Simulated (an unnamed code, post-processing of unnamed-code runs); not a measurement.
# Zinc-blende MgS: shift of the band gaps and electron mass between two cell volumes

## What is wanted

Two PBEsol calculations of zinc-blende MgS use cells of different volume and disagree on the band gap and the electron mass. Before such a disagreement is put down to method or settings, the part due to volume alone has to be removed. It can be as large as the difference between two semilocal functionals at a fixed cell. This memo estimates that part from quantities found at the first cell, and expresses the volume change as a pressure.

MgS normally crystallises in the rock-salt structure, so the numbers below belong to the zinc-blende polymorph only. The starting structure came from the Materials Project.

## Model

To first order, each band edge moves with volume as

dE = a d ln V

A single a depends on the reference potential, here the mean potential at the nuclei. The reference cancels in the difference between a conduction valley and the valence top:

E_g(V₂) ≈ E_g(V₁) + (a_c − a_v) ln(V₂/V₁)

The approximation is that a_c − a_v stays constant over the whole step. The definition of the bulk modulus, dP = −B d ln V, gives with B also held constant

ΔP ≈ −B ln(V₂/V₁), B = (c₁₁ + 2c₁₂)/3

For the mass, second-order k·p theory couples the s-like valley at Γ to the p-like valence top. Without spin–orbit coupling, and with no other bands, it gives

m₀/m − 1 = E_P/E₀, E_P = 2|p|²/m₀

where E₀ is the direct gap and p the momentum matrix element between the two states. Fitting E_P to the mass at the first cell makes it an effective value that absorbs the other bands. For nearly free electrons p scales as the inverse of the cube edge, so E_P ∝ V^(−2/3). Only this scaling is used, not the size it would predict.

| quantity | symbol | value | unit | origin |
| --- | --- | --- | --- | --- |
| volume of the first cell | V_1 | 45.133 | Å³ | from the cell |
| volume of the second cell | V_2 | 42.425 | Å³ | from the cell |
| elastic constant c11 at the first cell | c_11 | 70.60 | GPa | computed [1] |
| elastic constant c12 at the first cell | c_12 | 51.30 | GPa | computed [1] |
| dE/d ln V of the valence top at the Γ point, from the mean potential at the nuclei | a_v | 1.470 | eV | computed [1] |
| strain in each length, taken with both signs, from which the potentials and elastic constants were found (context) | ±ε_0 | 0.0050 | – | computed [1] |
| dE/d ln V of the conduction valley at or near Γ, same reference | a(c,Γ) | −3.371 | eV | computed [1] |
| gap from the valence top to the Γ valley, first cell | E_Γ(V_1) | 3.320 | eV | computed [2] |
| dE/d ln V of the conduction valley at or near X, same reference | a(c,X) | 2.342 | eV | computed [1] |
| gap from the valence top to the X valley, first cell | E_X(V_1) | 3.705 | eV | computed [2] |
| electron mass at Γ, first cell | m_1 | 0.249 | m₀ | computed [2] |
| fundamental gap, direct, from the Γ point to the Γ point (context) | E_g | 3.32 | eV | computed [2] |

[1] Computed: unnamed-code runs, post-processed, DFT PBEsol, scalar-relativistic, plane waves, PAW.

[2] Computed: unnamed code, DFT PBEsol, scalar-relativistic, plane waves, PAW.

## Working

**Volume and pressure.** The logarithmic strain is

ln(V₂/V₁) = ln(42.425 Å³ / 45.133 Å³) = −0.0619

The bulk modulus and the pressure of the second cell relative to the first are

B = (70.60 + 2 × 51.30)/3 GPa = 57.73 GPa

ΔP = −57.73 GPa × (−0.0619) = 3.6 GPa

A solid stiffens as it is compressed, typically by about 4 GPa in B per GPa of pressure. The mean B over the step is then some 7 GPa higher, which brings the pressure difference to roughly 4 GPa.

**Gap to the Γ valley.**

a_g,Γ = −3.371 eV − 1.470 eV = −4.84 eV

ΔE_Γ = −4.84 eV × (−0.0619) × 1000 meV/eV = 300 meV

**Gap to the X valley.**

a_g,X = 2.342 eV − 1.470 eV = 0.872 eV

ΔE_X = 0.872 eV × (−0.0619) × 1000 meV/eV = −54.0 meV

Compression opens the gap at Γ and narrows the gap to X. The estimated gap to Γ in the second cell is 3.620 eV. The X valley, 0.385 eV above the Γ valley in the first cell, ends only about 31 meV above it.

**Electron mass at Γ.** The first cell fixes the effective Kane energy:

E_P = (1/0.249 − 1) × 3.320 eV = 10.0 eV

With E_P held constant, only the wider gap acts on the mass:

m₂ = m₀ / (1 + 10.0/3.620) = 0.266 m₀

With E_P ∝ V^(−2/3), E_P grows by the factor

exp(−2 × (−0.0619)/3) = 1.042

to 10.42 eV, and

m₂′ = m₀ / (1 + 10.42/3.620) = 0.258 m₀

| quantity | model | reference value | unit | model less reference |
| --- | --- | --- | --- | --- |
| shift of the gap to Γ | 300 | 308 (a) | meV | −8.0 (−2.6 %) |
| shift of the gap to X | −54.0 | −60.9 (a) | meV | +6.90 (+11.3 %) |
| electron mass, constant E_P | 0.266 | 0.255 (a) | m₀ | +0.011 (+4.3 %) |
| electron mass, E_P ∝ V^{−2/3} | 0.258 | 0.255 (a) | m₀ | +0.0030 (+1.2 %) |

(a) Full calculation, as in [2].

## Answer and its doubt

The volume deformation potentials account for about 97 % of the computed change in the fundamental gap, which is the gap at Γ. For the gap to X they account for about 89 %. The volume change corresponds to 3.6 GPa in the linear estimate and to about 4 GPa once stiffening is allowed for.

The two gap misses have one likely cause. In zinc blende the atomic sites are fixed by symmetry, so volume is the only structural variable, and what the linear law misses must be curvature of the gap in ln V or numerical error. The potentials were found within about ±0.015 in ln V, and the step is four times as long. An error of 1 meV in the gap difference across that range would shift the estimate by only about 2 meV, so curvature is the more probable cause. Averaged over the step, it changes each gap potential by only about 0.1 eV. This weighs more at X, where the potential is a small difference between two edges that move the same way.

The mass does not follow from the deformation potentials alone. The full calculation raises it by only 0.006 m₀. Constant E_P predicts a rise of 0.017 m₀, which is worse than assuming no change at all. The scaled E_P predicts 0.009 m₀. The remaining 0.003 m₀ is about one percent of the mass, a common uncertainty for a band curvature taken from finite steps, and should not be interpreted further.

These comparisons test the transfer between volumes within PBEsol, not the gap of a real crystal, which semilocal functionals usually place much too low.

## What would do better

- **Gap shift:** one or two further volumes between the cells would give the quadratic term.
- **Pressure:** the stress computed in both cells would replace the linear estimate.
- **Mass:** the momentum matrix elements at both volumes would test the assumed scaling of E_P.
- **Real layers:** a hybrid-functional or quasiparticle calculation at the measured lattice constant is needed. Epitaxial layers under biaxial strain also require the shear deformation potentials.

## What the result says about zinc-blende MgS

The small compression nearly turns this direct-gap material into an indirect one. With the fully computed shifts, the Γ valley is still the lowest in the second cell, but the X valley lies only about 16 meV above it. The linear estimate gave about twice that separation, because its two small errors have opposite signs and add in the difference. The change of the fundamental gap is therefore well predicted, while the distance to the direct–indirect crossover is not.

A separation of about 16 meV is less than the thermal energy at room temperature, so the Γ mass alone would no longer describe the electrons in such a cell. It is also far smaller than the usual error of a semilocal functional in the relative position of two valleys, so it does not locate the crossover in a real crystal.

The mass barely responds because compression does two opposing things: it widens the gap, which makes the electron heavier, and it appears to strengthen the coupling between the band edges, which makes it lighter.

Wall times in the study that this comes from, which may hold more runs than are used here (unnamed code, PBEsol, MgS, 2 atoms, cutoff 420 eV), on shared hosts:

| run | k-mesh | hardware | runs | wall time |
| --- | --- | --- | --- | --- |
| cell relaxation | 8×8×8 | 2 threads of Arm Neoverse V1 | 2 | 2.1 to 3.8 s each |
| SCF and states at listed k-points, from a saved state | 8×8×8 | 2 threads of Arm Neoverse V1 | 1 | 4.5 s |
| SCF and states at listed k-points | 6×6×6 | 2 threads of Arm Neoverse V1 | 4 | 1 to 1.6 s each |
| relaxation of atoms and states at listed k-points | 6×6×6 | 2 threads of Arm Neoverse V1 | 2 | 4.5 to 4.6 s each |
| SCF | 8×8×8 | 4 threads of Arm Neoverse V2 | 1 | 0.54 s |
| SCF and states at listed k-points, from a saved state | 8×8×8 | 4 threads of Arm Neoverse V2 | 1 | 1.8 s |
